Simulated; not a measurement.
**The antisite Cs_Ca in CsCaF3 (Pm-3m) at charge −1**

One charge state (−1) of a antisite in CsCaF3 (Pm-3m), run in a cell of 60 host atoms with 1 Ca taken out and 1 Cs put in.

Calculated with an electronic-structure code; plane-wave PAW DFT, PBEsol; relaxation and single points of a defect supercell at fixed charge in a uniform background.

**1. The starting structure**

The cell holds 60 atoms: 13 Cs, 11 Ca and 36 F. Cell: a = 10.048 Å, b = 12.710 Å, c = 8.987 Å, α = 90.0°, β = 90.0°, γ = 108.4°. It derives from CsCaF3 (space group Pm-3m). Nearest the centre at fractional (0.667, 0.417, 0.250): Cs6 at 0.00 Å, F9 at 2.25 Å, F15 at 2.25 Å, F30 at 2.25 Å, F42 at 2.25 Å, F11 at 2.25 Å, F38 at 2.25 Å, Cs31 at 3.89 Å. The cell carries charge −1.

Known beforehand: the electronic dielectric constant, 2.41, and the static one, 9.75, from a response run on this crystal (DFPT, PBEsol) at that run's own cell.

The cell's shortest repeat is 9.0 Å.

**2. Relaxing the atoms, PBEsol**

Each atom starts 0.05 Å or so off its site in a random direction: a symmetric start keeps its symmetry, and would miss off-centre moves and Jahn–Teller distortions. Forces are taken at one point at (¼, ¼, ¼). The cell holds 1 electron more than the neutral one, with a uniform background that keeps it neutral on the whole.

File qm1.relax/input.yaml:

```yaml
crystal:
  lattice:
    - [8.98746522, 4.49373261, 0.0]
    - [-8.98746522, 8.98746522, 0.0]
    - [0.0, 0.0, 8.98746522]
  atoms:
    - { symbol: Cs, position: [0.0, 0.0, 0.0] }
    - { symbol: Cs, position: [0.33333333, 0.33333333, 0.0] }
    - { symbol: Cs, position: [0.66666667, 0.16666667, 0.0] }
    - { symbol: Ca, position: [0.0, 0.25, 0.25] }
    - { symbol: Ca, position: [0.33333333, 0.08333333, 0.25] }
    - { symbol: Cs, position: [0.66666667, 0.41666667, 0.25] }
    - { symbol: F, position: [0.16666667, 0.16666667, 0.25] }
    - { symbol: F, position: [0.5, 0.0, 0.25] }
    - { symbol: F, position: [0.83333333, 0.33333333, 0.25] }
    - { symbol: F, position: [0.16666667, 0.41666667, 0.25] }
    - { symbol: F, position: [0.5, 0.25, 0.25] }
    - { symbol: F, position: [0.83333333, 0.08333333, 0.25] }
    - { symbol: F, position: [0.0, 0.25, 0.0] }
    - { symbol: F, position: [0.33333333, 0.08333333, 0.0] }
    - { symbol: F, position: [0.66666667, 0.41666667, 0.0] }
    - { symbol: Cs, position: [0.0, 0.0, 0.5] }
    - { symbol: Cs, position: [0.33333333, 0.33333333, 0.5] }
    - { symbol: Cs, position: [0.66666667, 0.16666667, 0.5] }
    - { symbol: Ca, position: [0.0, 0.25, 0.75] }
    - { symbol: Ca, position: [0.33333333, 0.08333333, 0.75] }
    - { symbol: Ca, position: [0.66666667, 0.41666667, 0.75] }
    - { symbol: F, position: [0.16666667, 0.16666667, 0.75] }
    - { symbol: F, position: [0.5, 0.0, 0.75] }
    - { symbol: F, position: [0.83333333, 0.33333333, 0.75] }
    - { symbol: F, position: [0.16666667, 0.41666667, 0.75] }
    - { symbol: F, position: [0.5, 0.25, 0.75] }
    - { symbol: F, position: [0.83333333, 0.08333333, 0.75] }
    - { symbol: F, position: [0.0, 0.25, 0.5] }
    - { symbol: F, position: [0.33333333, 0.08333333, 0.5] }
    - { symbol: F, position: [0.66666667, 0.41666667, 0.5] }
    - { symbol: Cs, position: [0.0, 0.5, 0.0] }
    - { symbol: Cs, position: [0.33333333, 0.83333333, 0.0] }
    - { symbol: Cs, position: [0.66666667, 0.66666667, 0.0] }
    - { symbol: Ca, position: [0.0, 0.75, 0.25] }
    - { symbol: Ca, position: [0.33333333, 0.58333333, 0.25] }
    - { symbol: Ca, position: [0.66666667, 0.91666667, 0.25] }
    - { symbol: F, position: [0.16666667, 0.66666667, 0.25] }
    - { symbol: F, position: [0.5, 0.5, 0.25] }
    - { symbol: F, position: [0.83333333, 0.83333333, 0.25] }
    - { symbol: F, position: [0.16666667, 0.91666667, 0.25] }
    - { symbol: F, position: [0.5, 0.75, 0.25] }
    - { symbol: F, position: [0.83333333, 0.58333333, 0.25] }
    - { symbol: F, position: [0.0, 0.75, 0.0] }
    - { symbol: F, position: [0.33333333, 0.58333333, 0.0] }
    - { symbol: F, position: [0.66666667, 0.91666667, 0.0] }
    - { symbol: Cs, position: [0.0, 0.5, 0.5] }
    - { symbol: Cs, position: [0.33333333, 0.83333333, 0.5] }
    - { symbol: Cs, position: [0.66666667, 0.66666667, 0.5] }
    - { symbol: Ca, position: [0.0, 0.75, 0.75] }
    - { symbol: Ca, position: [0.33333333, 0.58333333, 0.75] }
    - { symbol: Ca, position: [0.66666667, 0.91666667, 0.75] }
    - { symbol: F, position: [0.16666667, 0.66666667, 0.75] }
    - { symbol: F, position: [0.5, 0.5, 0.75] }
    - { symbol: F, position: [0.83333333, 0.83333333, 0.75] }
    - { symbol: F, position: [0.16666667, 0.91666667, 0.75] }
    - { symbol: F, position: [0.5, 0.75, 0.75] }
    - { symbol: F, position: [0.83333333, 0.58333333, 0.75] }
    - { symbol: F, position: [0.0, 0.75, 0.5] }
    - { symbol: F, position: [0.33333333, 0.58333333, 0.5] }
    - { symbol: F, position: [0.66666667, 0.91666667, 0.5] }
  host:
    repeats: [1, 2, 2]
    atoms:
      - { symbol: Cs, position: [0.0, 0.0, 0.0] }
      - { symbol: Cs, position: [0.33333333, 0.66666667, 0.0] }
      # ... 13 more atoms of the perfect host
total_charge: -1
basis:
  ecutwfc: 420
  xc_grid: 2
hamiltonian:
  xc: pbesol
kpoints:
  mp_grid: { grid: [1, 1, 1], shift: [0.25, 0.25, 0.25] }
scf:
  occupations: { method: fixed }
  max_iter: 60
output:
  forces: true
  charged_corrections:
    epsilon: 2.41
    static_epsilon: 9.75
    defect_position: [0.666667, 0.416667, 0.25]
relax:
  f_tol: 0.02
  max_steps: 80
  random_displacement: { amplitude: 0.05, seed: 3870 }
checkpoint:
  write: "../qm1.relax.run"
  compress: false
  write_wavefunctions: true
  write_every: 100000
```

Command:

```bash
> dft run input.yaml --threads 4 --pin off --max-ram 7536MiB --backend cpu --events-out ev --progress --plain --runs-dir out
```

Numbers of over 12 decimals in the logs are rounded to 6 here.

The log of the run:

```text
[... repeated set-up lines and file paths are left out, and long positions are rounded to six places ...]
Engine: dft, aarch64-unknown-linux-gnu
Pseudopotentials: kind: paw
Pseudopotential: Cs, paw, valence charge 9, recommended cutoff 420 eV (normal), Cs.paw
Pseudopotential: Ca, paw, valence charge 10, recommended cutoff 420 eV (normal), Ca.paw
Pseudopotential: F, paw, valence charge 7, recommended cutoff 420 eV (normal), F.paw
Functional definition: PBEsol
  exchange = pbesol_x
  correlation = pbesol_c
Crystal: 60 atoms, lattice volume = 1088.937 Å³
Basis set: ecut = 420 eV, 21293 PW (Γ), exchange–correlation on 144×180×128 points (8 copies of the dense FFT grid, shifted against one another)
Bands: 300, of which v1, the nominal top of the filled ones, is band 240 counted from 1 (239 counted from 0)
Symmetry: 1 space group operations
k-points: 1
Non-local potential: Cs, projectors of the file, l = 0: 3, l = 1: 2, l = 2: 2, l = 3: 2
Non-local potential: Ca, projectors of the file, l = 0: 3, l = 1: 2, l = 2: 2
Non-local potential: F, projectors of the file, l = 0: 2, l = 1: 2, l = 2: 1
PAW form: soft (Blöchl's): semilocal exchange-correlation on the pseudo side does not see the compensation charge
PAW frozen core: Cs, regenerated for the run's functional, and the local potential with it (the file was generated under x = pbe(κ = 0.804, μ = 0.219515), c = pbe(β = 0.066725))
PAW frozen core: Ca, regenerated for the run's functional, and the local potential with it (the file was generated under x = pbe(κ = 0.804, μ = 0.219515), c = pbe(β = 0.066725))
PAW frozen core: F, regenerated for the run's functional, and the local potential with it (the file was generated under x = pbe(κ = 0.804, μ = 0.219515), c = pbe(β = 0.066725))
PAW one-centre angular grid: Cs, 194 points (default); XC on 64 Gauss nodes
PAW one-centre angular grid: Ca, 110 points (default); XC on 64 Gauss nodes
PAW one-centre angular grid: F, 110 points (default); XC on 64 Gauss nodes
Initial density: superposition of atomic densities (neutral atoms scaled as one to the charged cell's electrons: chi_scale 0, normalization atom), corrected by the library's trained network
Initial wavefunctions: pseudopotential atomic-orbital guess
Functional: x = pbesol(κ = 0.804, μ = 0.123457), c = pbesol(β = 0.046)
SCF iter   1: F=—  HF=-121254.726431 eV  |F-HF|=—  |Δ(HF+E_count)|=         —  Δρ=1.76e-2  dr2=2.38e0  ethr=1.77e-3  ⟨swp⟩=7.0  Hψ=894  notcnv=0  defer=57
preconditioner: auto → Resta (q_TF=auto, 2.380 Å⁻¹)  ε∞=3.1  [insulator: Δε(μ)=4.290 eV  Ē_g=16.778 eV  n_scr=252 (ndim 8)  ℏωp=24.1 eV  f_vac=0.026  ε∞_Penn≈3.1]
SCF iter   2: F=—  HF=-121254.067697 eV  |F-HF|=—  |Δ(HF+E_count)|=   6.59e-1  Δρ=4.74e-3  dr2=1.81e-1  ethr=4.96e-4  ⟨swp⟩=4.0  Hψ=552  notcnv=0  defer=58
SCF iter   3: F=—  HF=-121254.024925 eV  |F-HF|=—  |Δ(HF+E_count)|=   4.28e-2  Δρ=1.53e-3  dr2=4.38e-2  ethr=3.77e-5  ⟨swp⟩=5.0  Hψ=363  notcnv=0  defer=58
SCF iter   4: F=—  HF=-121254.014057 eV  |F-HF|=—  |Δ(HF+E_count)|=   1.09e-2  Δρ=4.11e-4  dr2=2.87e-3  ethr=9.12e-6  ⟨swp⟩=6.0  Hψ=400  notcnv=0  defer=58
SCF iter   5: F=—  HF=-121254.014236 eV  |F-HF|=—  |Δ(HF+E_count)|=   1.79e-4  Δρ=2.79e-4  dr2=5.23e-4  ethr=5.97e-7  ⟨swp⟩=2.0  Hψ=526  notcnv=0  defer=58
SCF iter   6: F=—  HF=-121254.014131 eV  |F-HF|=—  |Δ(HF+E_count)|=   1.04e-4  Δρ=4.91e-5  dr2=1.97e-5  ethr=1.09e-7  ⟨swp⟩=2.0  Hψ=474  notcnv=0  defer=58
SCF iter   7: F=-121254.014145 eV  HF=-121254.014145 eV  |F-HF|=1.80e-7  |Δ(HF+E_count)|=   1.33e-5  Δρ=1.26e-5  dr2=1.24e-6  ethr=2.08e-9  ⟨swp⟩=4.0  Hψ=952  notcnv=0
SCF 1 converged in 7 iterations: F = -121254.014145 eV  dr2 = 1.24e-6
  greatest PAW one-centre occupation: 0.996 electrons in one spin orbital (limit 2), on the Ca atom at site 50 (counted from 0), in its partial waves of l = 0
relax step   1: F+E_penalty+E_count = -121254.01414488 eV  Δ(F+E_penalty+E_count) = +0.000e0 eV  max|allowed force component| = 6.127e0 eV/Å  Δτ_max = 0.0000 Å  (7 SCF iters, dr2 threshold 1.00e-5 eV, accepted)
[... the SCF cycles and remarks between the steps are left out from here to the last step ...]
relax step   2: F+E_penalty+E_count = -121257.55776615 eV  Δ(F+E_penalty+E_count) = -3.544e0 eV  max|allowed force component| = 1.719e0 eV/Å  Δτ_max = 0.1949 Å  (6 SCF iters, dr2 threshold 1.00e-4 eV, accepted)
relax step   3: F+E_penalty+E_count = -121258.31965540 eV  Δ(F+E_penalty+E_count) = -7.619e-1 eV  max|allowed force component| = 7.355e-1 eV/Å  Δτ_max = 0.2000 Å  (6 SCF iters, dr2 threshold 1.00e-4 eV, accepted)
relax step   4: F+E_penalty+E_count = -121258.43846563 eV  Δ(F+E_penalty+E_count) = -1.188e-1 eV  max|allowed force component| = 1.746e-1 eV/Å  Δτ_max = 0.2000 Å  (6 SCF iters, dr2 threshold 4.26e-5 eV, accepted)
relax step   5: F+E_penalty+E_count = -121258.50064072 eV  Δ(F+E_penalty+E_count) = -6.218e-2 eV  max|allowed force component| = 2.264e-1 eV/Å  Δτ_max = 0.2000 Å  (7 SCF iters, dr2 threshold 1.91e-6 eV, accepted)
relax step   6: F+E_penalty+E_count = -121258.55983712 eV  Δ(F+E_penalty+E_count) = -5.920e-2 eV  max|allowed force component| = 1.938e-1 eV/Å  Δτ_max = 0.1950 Å  (6 SCF iters, dr2 threshold 3.20e-6 eV, accepted)
relax step   7: F+E_penalty+E_count = -121258.63363838 eV  Δ(F+E_penalty+E_count) = -7.380e-2 eV  max|allowed force component| = 1.908e-1 eV/Å  Δτ_max = 0.2000 Å  (6 SCF iters, dr2 threshold 2.75e-5 eV, accepted)
relax step   8: F+E_penalty+E_count = -121258.67494807 eV  Δ(F+E_penalty+E_count) = -4.131e-2 eV  max|allowed force component| = 1.400e-1 eV/Å  Δτ_max = 0.1994 Å  (6 SCF iters, dr2 threshold 2.67e-5 eV, accepted)
relax step   9: F+E_penalty+E_count = -121258.69002258 eV  Δ(F+E_penalty+E_count) = -1.507e-2 eV  max|allowed force component| = 1.040e-1 eV/Å  Δτ_max = 0.1846 Å  (6 SCF iters, dr2 threshold 1.05e-5 eV, accepted)
relax step  10: F+E_penalty+E_count = -121258.69520926 eV  Δ(F+E_penalty+E_count) = -5.187e-3 eV  max|allowed force component| = 2.887e-2 eV/Å  Δτ_max = 0.0421 Å  (5 SCF iters, dr2 threshold 5.82e-6 eV, accepted)
SCF iter   1: F=—  HF=-121258.697641 eV  |F-HF|=—  |Δ(HF+E_count)|=         —  Δρ=9.56e-4  dr2=7.43e-3  ethr=1.11e-5  ⟨swp⟩=6.0  Hψ=902  notcnv=0  defer=58
SCF iter   2: F=—  HF=-121258.695147 eV  |F-HF|=—  |Δ(HF+E_count)|=   2.49e-3  Δρ=4.16e-4  dr2=1.29e-3  ethr=1.55e-6  ⟨swp⟩=2.0  Hψ=466  notcnv=0  defer=58
SCF iter   3: F=—  HF=-121258.694688 eV  |F-HF|=—  |Δ(HF+E_count)|=   4.59e-4  Δρ=7.63e-5  dr2=3.26e-5  ethr=2.70e-7  ⟨swp⟩=2.0  Hψ=400  notcnv=0  defer=57
SCF iter   4: F=—  HF=-121258.695758 eV  |F-HF|=—  |Δ(HF+E_count)|=   1.07e-3  Δρ=3.89e-5  dr2=9.78e-6  ethr=6.80e-9  ⟨swp⟩=2.0  Hψ=484  notcnv=0  defer=56
SCF iter   5: F=—  HF=-121258.695757 eV  |F-HF|=—  |Δ(HF+E_count)|=   1.27e-6  Δρ=7.75e-6  dr2=7.56e-7  ethr=2.04e-9  ⟨swp⟩=2.0  Hψ=472  notcnv=0  defer=56
SCF iter   6: F=-121258.695757 eV  HF=-121258.695757 eV  |F-HF|=3.55e-8  |Δ(HF+E_count)|=   2.46e-7  Δρ=2.44e-6  dr2=6.26e-8  ethr=2.08e-11  ⟨swp⟩=4.0  Hψ=983  notcnv=0
SCF 11 converged in 6 iterations: F = -121258.695757 eV  dr2 = 6.26e-8
relax step  11: F+E_penalty+E_count = -121258.69575701 eV  Δ(F+E_penalty+E_count) = -5.478e-4 eV  max|allowed force component| = 1.964e-2 eV/Å  Δτ_max = 0.0096 Å  (6 SCF iters, accepted)
NSCF: frozen V_eff on 1 k-points
the band table was solved once a step of the walk had ended and its energy, with any forces and stress, was formed, with the checks that follow a solve (1342 applications of the Hamiltonian). They found nothing against the state; [...]
SCF converged after 6 iterations
Free energy (F): -121258.695757 eV
Harris-Foulkes:  -121258.695757 eV  (|F-HF|=3.55e-8)
Internal energy: -121258.695757 eV  (E = F + TS)
E sigma→0 (E₀):  -121258.695757 eV
Fermi energy:    3.849605 eV
--- Per-component energies (eV) ---
  E_band       = -2768.415349
  E_kinetic    = 12402.450388
  E_local      = -33992.840394  (includes V_loc(G=0)·N_el)
  E_nonlocal   = 3774.317523
  E_hartree    = 12822.633623
  E_xc         = -6621.715164
  E_vxc        = -7232.385207  (∫ρ·V_xc dr)
  E_paw        = -80962.916374  (= ΣΔE_a)
  E_vpaw       = -3365.300578  (= ΣTr[D̂ρ^β])
  E_aug_tail   = 0.073155  (compensation charges beyond the density's cutoff)
  E_ewald      = -28685.407267
  E_core_change = 4.708753  (= ΣΔE_core)
  E_smearing   = -0.000000  (= −TS)
  E_closure    = -0.000000  (closes the sum)
  E_deformation_potential = -14.789298  (in the stress; not in F)
  Σ components = -121258.695757   (vs F -121258.695757, Δ=0.00e0)
--- Forces (eV/Å), atoms counted from 1 ---
  atom   1  Cs     0.00450189     0.00494675    -0.00053908
  atom   2  Cs    -0.00573916     0.00091691    -0.00606825
  [... 3 atoms left out ...]
  atom   6  Cs    -0.00146788     0.00084175     0.00888474
  [... 2 atoms left out ...]
  atom   9  F     -0.00857813    -0.00043661     0.00531846
  [... 1 atom left out ...]
  atom  11  F      0.00525666     0.00462411    -0.00070601
  [... 3 atoms left out ...]
  atom  15  F     -0.01417384     0.00432940    -0.00144094
  [... 14 atoms left out ...]
  atom  30  F      0.00670368     0.00387411     0.00449590
  atom  31  Cs     0.00468644    -0.00503159    -0.00117738
  [... 1 atom left out ...]
  atom  33  Cs     0.00014725    -0.00696625     0.00154454
  [... 4 atoms left out ...]
  atom  38  F      0.00486780     0.00920983     0.00051890
  [... 3 atoms left out ...]
  atom  42  F     -0.00242583    -0.00918556     0.00232815
  [... 3 atoms left out ...]
  atom  46  Cs     0.01160347     0.01505632    -0.00943718
  [... 14 atoms left out ...]
  max |Σ_I F_I| component: 1.45e-4 eV/Å
--- Charged-cell corrections in eV (Makov–Payne, q = -1.000 e, ε = 9.750) ---
  F (periodic)     = -121258.695757  (uncorrected; the corrections below are reported, never added to it)
  E_corr1          = +0.199289  (monopole, q²α_M/2εL)
  F Makov-Payne    = -121258.496468  (F + E_corr1; no measured alignment; for a localised charge, not one spread in a band: unchecked)
  no potential alignment in this run, which stands beside a crystal: run the host's input off dft write-host-input, and read the two finished runs by dft place-levels (neither reads a slab, a wire or a sheet, whose cell leaves a vacuum)
--- Band table (eV) ---
  k-point 0: bands = ["-32.7172", "-32.6799", "-32.5948", "-32.5884", [... 292 left out ...] "12.8520", "12.8789", "12.9231", "12.9730"]
--- Relaxed structure (11 steps of the walk, 11 accepted, 0 SCFs on fresh bases) ---
  F+E_penalty+E_count = -121258.69575701 eV   max|allowed force component| = 1.964e-2 eV/Å
  atoms:
    - { symbol: Cs, position: [-0.001493, 0.001102, -0.002393] }
    - { symbol: Cs, position: [0.318743, 0.330636, -0.003595] }
    [... 3 atoms left out ...]
    - { symbol: Cs, position: [0.650293, 0.407605, 0.208752] }
    [... 2 atoms left out ...]
    - { symbol: F, position: [0.852739, 0.323253, 0.286947] }
    [... 1 atom left out ...]
    - { symbol: F, position: [0.471825, 0.228027, 0.313611] }
    [... 3 atoms left out ...]
    - { symbol: F, position: [0.741119, 0.375891, -0.053063] }
    [... 14 atoms left out ...]
    - { symbol: F, position: [0.658132, 0.439053, 0.507441] }
    - { symbol: Cs, position: [0.008707, 0.508115, 0.006358] }
    [... 1 atom left out ...]
    - { symbol: Cs, position: [0.665178, 0.672039, 0.005457] }
    [... 4 atoms left out ...]
    - { symbol: F, position: [0.494326, 0.533954, 0.252121] }
    [... 3 atoms left out ...]
    - { symbol: F, position: [0.846812, 0.600644, 0.253065] }
    [... 3 atoms left out ...]
    - { symbol: Cs, position: [-0.012425, 0.503531, 0.487924] }
    [... 14 atoms left out ...]
```

Wall time 2.7 min (4 threads of Arm Neoverse V1, shared host); peak memory 2 GiB.

The steps of the relaxation:

```csv
step,energy less that of the first step (eV),largest force component (eV/Å)
1,0.0000,6.1268
2,-3.5436,1.7192
3,-4.3055,0.7355
4,-4.4243,0.1746
5,-4.4865,0.2264
6,-4.5457,0.1938
7,-4.6195,0.1908
8,-4.6608,0.1400
9,-4.6759,0.1040
10,-4.6811,0.0289
11,-4.6816,0.0196
```

The atoms that moved most (Å, from the sites as typed, ahead of the random displacement, the mean shift of all atoms taken out):

| atom | dx | dy | dz | length |
| --- | --- | --- | --- | --- |
| F15 | 1.041 | -0.035 | -0.477 | 1.146 |
| F11 | -0.050 | -0.327 | 0.571 | 0.660 |
| F24 | 0.083 | 0.011 | -0.558 | 0.564 |
| F38 | -0.350 | 0.277 | 0.019 | 0.447 |
| F9 | 0.271 | -0.006 | 0.332 | 0.428 |
| Cs6 | -0.060 | -0.158 | -0.371 | 0.407 |
| F28 | 0.351 | 0.006 | -0.006 | 0.351 |
| F29 | 0.001 | -0.324 | 0.058 | 0.329 |

The largest force component ends at 0.0196 eV/Å, within the tolerance of 0.02 eV/Å. The energy fell by 4.68 eV, counted from the randomly displaced start.

Neighbours of Cs6 at the end:

```
atom  distance (Å)
 F11         2.593
 F15         2.601
 F38         2.604
 F42         2.648
  F9         2.676
 F30         2.712
 Cs2         3.693
 Cs3         3.785
Cs33         3.787
```

(Continued in part 2 of 2.)

[Logs are printed without paths, hosts, clocks, repeated set-up lines and the standing remarks that a program may print on its own settings, such as how far it seeks lower states.]

[Hosts, paths, dates, database ids (printed as entryN), source tags and the programs' standing remarks are cut or masked in the printed files.]

[A defect's name tells the site on which it was built; relaxed atoms can leave that site.]

[For some hosts the program warned that the k-mesh of the response run may be too coarse for force constants and the static dielectric constant; such warnings are not shown here.]
